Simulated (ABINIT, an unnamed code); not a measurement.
**A GW chain in ABINIT: Ca3BiN (Pm-3m)**

Wanted: ground state, empty states, screening and self-energy for Ca3BiN (Pm-3m).

Method: LDA and many-body steps on it, plane waves, in ABINIT 10.8.3.

Report form: the programs' logs are mostly left out.

## 1. Set-up

Symmetry: Pm-3m, No. 221, cubic system. Conventional cell: a = 4.888 Å, b = 4.888 Å, c = 4.888 Å, α = 90.00°, β = 90.00°, γ = 90.00°. Nearest to Ca lie 2 N at 2.44 Å. Nearest to Bi lie 12 Ca at 3.46 Å. N has 6 Ca at 2.44 Å nearest. Farther neighbours and most contacts between anions are not listed.

The cell and positions come from the Crystallography Open Database and are kept as given unless a step says otherwise. Spin-orbit coupling is left out unless a step names it.

## 2. Ground state

This step: ABINIT 10.8.3; DFT, LDA, plane waves, norm-conserving pseudopotentials.

The ground-state density comes first.

run.abi reads:

```
acell 3*1.0 Angstrom
rprim 
  4.888400000000 0.000000000000 0.000000000000
  0.000000000000 4.888400000000 0.000000000000
  0.000000000000 0.000000000000 4.888400000000
ntypat 3
znucl 20 83 7
natom 5
typat 1 1 1 2 3
xred 
  0.000000000000 0.500000000000 0.500000000000
  0.500000000000 0.000000000000 0.500000000000
  0.500000000000 0.500000000000 0.000000000000
  0.000000000000 0.000000000000 0.000000000000
  0.500000000000 0.500000000000 0.500000000000
pp_dirpath "pseudos"
pseudos "Ca.upf, Bi.upf, N.upf"
ecut 36
ngkpt 4 4 4
nshiftk 1
shiftk 0 0 0
kptopt 1
chksymbreak 0
nband 31
occopt 1
tolvrs 1e-10
nstep 60
prtwf 0
optforces 0
optstress 0
indata_prefix "in"
outdata_prefix "out"
tmpdata_prefix "tmp"
```

On the command line:

```bash
$ OMP_NUM_THREADS=1 mpirun -n 4 abinit run.abi > log
```

Run time: 40 s. Hardware: 4 MPI ranks of Arm Neoverse V1, shared host; peak memory 0.42 GiB.

This step gave:

* total energy: -5674.1923 eV
* gap: 0.3369 eV
* k of the valence top: 0, 0, 0
* k of the conduction bottom: 0, 0, 0
* least direct gap: 0.3369 eV

The gap is direct, at Γ.

## 3. Bands along the symmetry lines

The cheap functional maps the bands first; the places of the edges decide which points the dearer methods must see.

run.abi reads:

```
acell 3*1.0 Angstrom
rprim 
  4.888400000000 0.000000000000 0.000000000000
  0.000000000000 4.888400000000 0.000000000000
  0.000000000000 0.000000000000 4.888400000000
ntypat 3
znucl 20 83 7
natom 5
typat 1 1 1 2 3
xred 
  0.000000000000 0.500000000000 0.500000000000
  0.500000000000 0.000000000000 0.500000000000
  0.500000000000 0.500000000000 0.000000000000
  0.000000000000 0.000000000000 0.000000000000
  0.500000000000 0.500000000000 0.500000000000
pp_dirpath "pseudos"
pseudos "Ca.upf, Bi.upf, N.upf"
ecut 36
iscf -2
irdden 1
kptopt 0
nkpt 50
kpt 
  0.00000000 0.00000000 0.00000000
  0.00000000 0.06250000 0.00000000
  0.00000000 0.12500000 0.00000000
  0.00000000 0.18750000 0.00000000
  0.00000000 0.25000000 0.00000000
  0.00000000 0.31250000 0.00000000
  0.00000000 0.37500000 0.00000000
  0.00000000 0.43750000 0.00000000
  0.00000000 0.50000000 0.00000000
  0.06250000 0.50000000 0.00000000
  0.12500000 0.50000000 0.00000000
  0.18750000 0.50000000 0.00000000
  0.25000000 0.50000000 0.00000000
  0.31250000 0.50000000 0.00000000
  0.37500000 0.50000000 0.00000000
  0.43750000 0.50000000 0.00000000
  0.50000000 0.50000000 0.00000000
  0.43750000 0.43750000 0.00000000
  0.37500000 0.37500000 0.00000000
  0.31250000 0.31250000 0.00000000
  0.25000000 0.25000000 0.00000000
  0.18750000 0.18750000 0.00000000
  0.12500000 0.12500000 0.00000000
  0.06250000 0.06250000 0.00000000
  0.00000000 0.00000000 0.00000000
  0.06250000 0.06250000 0.06250000
  0.12500000 0.12500000 0.12500000
  0.18750000 0.18750000 0.18750000
  0.25000000 0.25000000 0.25000000
  0.31250000 0.31250000 0.31250000
  0.37500000 0.37500000 0.37500000
  0.43750000 0.43750000 0.43750000
  0.50000000 0.50000000 0.50000000
  0.43750000 0.50000000 0.43750000
  0.37500000 0.50000000 0.37500000
  0.31250000 0.50000000 0.31250000
  0.25000000 0.50000000 0.25000000
  0.18750000 0.50000000 0.18750000
  0.12500000 0.50000000 0.12500000
  0.06250000 0.50000000 0.06250000
  0.00000000 0.50000000 0.00000000
  0.50000000 0.50000000 0.50000000
  0.50000000 0.50000000 0.43750000
  0.50000000 0.50000000 0.37500000
  0.50000000 0.50000000 0.31250000
  0.50000000 0.50000000 0.25000000
  0.50000000 0.50000000 0.18750000
  0.50000000 0.50000000 0.12500000
  0.50000000 0.50000000 0.06250000
  0.50000000 0.50000000 0.00000000
istwfk *1
nband 32
nbdbuf 2
tolwfr 1e-08
nstep 40
prtwf 0
prtvol 0
indata_prefix "in"
outdata_prefix "out"
tmpdata_prefix "tmp"
```

Run time: 1.7 min. Hardware: 4 MPI ranks; peak memory 0.53 GiB; 7 min of CPU time.

Numbers from this step:

```
gap                        : 0.3369 eV
k of the valence top       : 0, 0, 0
k of the conduction bottom : 0, 0, 0
least direct gap           : 0.3369 eV
```

The gap is 0.337 eV, as in the run before at this level.

Electronic bands along the path, in eV, zero at the top of the highest filled band:

```
    point  band 22  band 23  band 24  band 25  band 26  band 27  band 28  band 29
        Γ    -1.51     0.00     0.00     0.00     0.34     0.34     0.87     1.43
  halfway    -1.48    -1.48    -0.67    -0.67     0.76     1.06     1.62     2.51
        X    -1.27    -1.27    -1.27    -1.27     1.40     1.92     1.93     2.75
  halfway    -1.58    -1.45    -1.39    -1.34     1.91     2.25     2.70     2.77
        M    -1.59    -1.59    -1.50    -1.40     2.03     2.61     2.61     2.81
  halfway    -1.68    -1.49    -1.04    -0.98     1.27     1.92     2.05     2.34
        Γ    -1.51     0.00     0.00     0.00     0.34     0.34     0.87     1.43
  halfway    -2.45    -1.51    -1.33    -1.33     1.93     1.93     2.41     2.84
        R    -2.78    -2.04    -2.04    -2.04     1.93     1.93     1.93     3.16
  halfway    -2.08    -1.75    -1.56    -1.51     2.28     2.46     2.52     2.67
        X    -1.27    -1.27    -1.27    -1.27     1.40     1.92     1.93     2.75
jump to R    -2.78    -2.04    -2.04    -2.04     1.93     1.93     1.93     3.16
  halfway    -2.20    -1.78    -1.78    -1.75     2.06     2.33     2.33     2.99
        M    -1.59    -1.59    -1.50    -1.40     2.03     2.61     2.61     2.81
```

## 4. Empty states on the mesh, 2×2×2 mesh, 234 bands

The sums over transitions need many empty states on a uniform mesh; this step solves for them.

run.abi reads:

```
acell 3*1.0 Angstrom
rprim 
  4.888400000000 0.000000000000 0.000000000000
  0.000000000000 4.888400000000 0.000000000000
  0.000000000000 0.000000000000 4.888400000000
ntypat 3
znucl 20 83 7
natom 5
typat 1 1 1 2 3
xred 
  0.000000000000 0.500000000000 0.500000000000
  0.500000000000 0.000000000000 0.500000000000
  0.500000000000 0.500000000000 0.000000000000
  0.000000000000 0.000000000000 0.000000000000
  0.500000000000 0.500000000000 0.500000000000
pp_dirpath "pseudos"
pseudos "Ca.upf, Bi.upf, N.upf"
ecut 36
ngkpt 2 2 2
nshiftk 1
shiftk 0 0 0
kptopt 1
chksymbreak 0
iscf -2
irdden 1
istwfk *1
nband 234
nbdbuf 20
tolwfr 1e-09
nstep 60
prtvol 0
indata_prefix "in"
outdata_prefix "out"
tmpdata_prefix "tmp"
```

Wall time 1.7 min (4 MPI ranks); peak memory 0.55 GiB; 6.7 min of CPU time.

This step gave:

| Quantity | Value |
| --- | --- |
| gap | 0.3369 eV |
| k of the valence top | 0, 0, 0 |
| k of the conduction bottom | 0, 0, 0 |
| least direct gap | 0.3369 eV |
| k points computed | 4 |
| lowest point of the top converged band, above the valence top | 67.3221 eV |

On this mesh the gap is 0.337 eV.

## 5. Screening, 2×2×2 mesh, 214 bands, screening to 176.9 eV

The RPA dielectric matrix is built and inverted for each q.

This step: RPA screening on LDA, plane waves, norm-conserving pseudopotentials.

Changes to run.abi since step 4:

```diff
@@ -23,10 +23,11 @@
 chksymbreak 0
-iscf -2
-irdden 1
 istwfk *1
-nband 234
-nbdbuf 20
-tolwfr 1e-09
-nstep 60
-prtvol 0
+occopt 1
+irdwfk 1
+optdriver 3
+nband 214
+ecuteps 6.5
+inclvkb 2
+awtr 1
+symchi 1
 indata_prefix "in"
```

Elapsed: 60 s, on 4 MPI ranks; peak memory 1.6 GiB.

Numbers from this step:

| Quantity | Value |
| --- | --- |
| ε∞ with local fields, on this mesh, along the program's q direction | 310.4 |
| the same without local fields | 366.9 |
| plasma frequency | 24.29 eV |
| plane waves in the screening matrix | 619 |

Local fields lower ε∞ by 15 %. The value itself is an artefact of the mesh, where one narrow direct gap carries too much weight.

## 6. Self-energy, 2×2×2 mesh, 214 bands, screening to 176.9 eV

The self-energy is evaluated for the states that the input lists, and the levels follow from it, in one-shot runs by the linearised quasiparticle equation.

This step: G0W0 on LDA, plane waves, norm-conserving pseudopotentials.

Changes to run.abi since step 5:

```diff
@@ -26,8 +26,15 @@
 irdwfk 1
-optdriver 3
+optdriver 4
 nband 214
+gwcalctyp 0
+ecutsigx 36
+symsigma 1
+nkptgw 1
+kptgw 
+  0.0000000000 0.0000000000 0.0000000000
+bdgw 
+  23 27
 ecuteps 6.5
-inclvkb 2
-awtr 1
-symchi 1
+irdscr 1
+ppmodel 1
 indata_prefix "in"
```

It took 23 s on 4 MPI ranks; peak memory 1.6 GiB; 91 s of CPU time.

Numbers from this step:

| Item | Value |
| --- | --- |
| G0W0 gap on the points computed | 1.231 eV |
| starting gap on the mesh | 0.3369 eV |
| k of the valence top | 0, 0, 0 |
| k of the conduction bottom | 0, 0, 0 |
| Z at the valence top | 0.773 |
| Z at the conduction bottom | 0.8 |
| least direct G0W0 gap on the computed points | 1.231 eV |

The gap on the mesh goes from 0.34 eV to 1.23 eV, a correction of +0.89 eV.

Limits: finite bands, cutoff and mesh; model gap, bands may invert with spin-orbit coupling; exchange with frozen shells missing; no spin-orbit coupling; coarse k mesh. v1 is the top filled band, c1 the lowest empty one. Levels before and after the correction, in eV, zero at the valence-band top of each column:

```
           conduction bottom  valence top
Kohn-Sham               0.34         0.00
     G0W0               1.23         0.00
```

```
             level  energy (eV)
Kohn-Sham  Γ v3-v1        0.000
Kohn-Sham  Γ c1-c2        0.337
     G0W0  Γ v3-v1        0.000
     G0W0  Γ c1-c2        1.231
```

## 7. Where the time went

Times are wall times on 4 MPI ranks of Arm Neoverse V1, shared host, good to a factor of about two.

```
                          step     time  share  memory (GiB)
                  ground state     40 s   12 %          0.42
bands along the symmetry lines  1.7 min   32 %          0.53
      empty states on the mesh  1.7 min   31 %          0.55
                     screening     60 s   18 %           1.6
                   self-energy     23 s    7 %           1.6
```

## 8. Results

```json
{
  "LDA gap": "0.34 eV, direct",
  "G0W0 gap on the mesh": "1.23 eV",
  "GW settings": "2×2×2 mesh, 214 bands, screening to 176.9 eV, Godby-Needs plasmon pole",
  "known limits": "not at the basis limit; exchange with frozen shells missing; screening runs away on this mesh; no spin-orbit coupling; coarse k mesh"
}
```

G0W0 moves the gap on the mesh from 0.34 eV to 1.23 eV (+0.89 eV), with Z of 0.77 and 0.80 at the edges. Local fields lower the RPA ε∞ on this mesh from 366.90 to 310.36; a Γ-centred mesh this coarse tends to raise both, most where the direct gap is narrow, while a short band sum lowers them. Only 1 of the mesh's irreducible points was corrected, so a valley elsewhere could overtake. Bands and cutoff are finite, so the gap is not at the basis limit. The miss can reach some tenths of an eV and take either sign; the mesh is an error of its own. In the G0W0 run levels were corrected at 1 k point alone, so a gap called «on the mesh» is the least over those, and an edge elsewhere would be missed. The 2×2×2 mesh is coarse for this cell, which bears on the long-range parts of exchange and screening. Where an edge is built on 6p states of lead, bismuth or thallium, scalar-relativistic gaps usually stand too wide, by a few tenths to over one eV. The norm-conserving file of at least one element keeps a d shell over frozen s and p shells of the same row. Exchange with those shells is missing from the self-energy, an error of 0.3 to 0.9 eV in cases checked, whose sign depends on which edge lies on those atoms. On this mesh the RPA ε∞ passes 90, more than nearly any semiconductor shows; a coarse mesh does this where one point with a narrow direct gap carries much weight. The screening is then too strong, and the G0W0 gap should not be taken as the material's. The many-body steps are scalar-relativistic: spin-orbit coupling is not in them.

[Paths, hosts, dates, memory and timing lines, banners, echoed tables and standing remarks are left out of the program output.]

[Logs are printed without paths, hosts, clocks, repeated set-up lines and the standing remarks that a program may print on its own settings, such as how far it seeks lower states.]

[Runs of the session that timed out or met a known fault of the program may be left out.]

[Hosts, paths, dates, database ids (printed as entryN), source tags and the programs' standing remarks are cut or masked in the printed files.]

[G0W0 gaps are taken among the corrected bands and points alone; a level outside them can change the order at an edge.]

[Where the unnamed code stands beside ABINIT at settings called matched, ABINIT's density can come from a denser mesh and the files from another edition; pairs whose starting gaps differed by over 0.03 eV were left out, so agreement reads better than it is.]
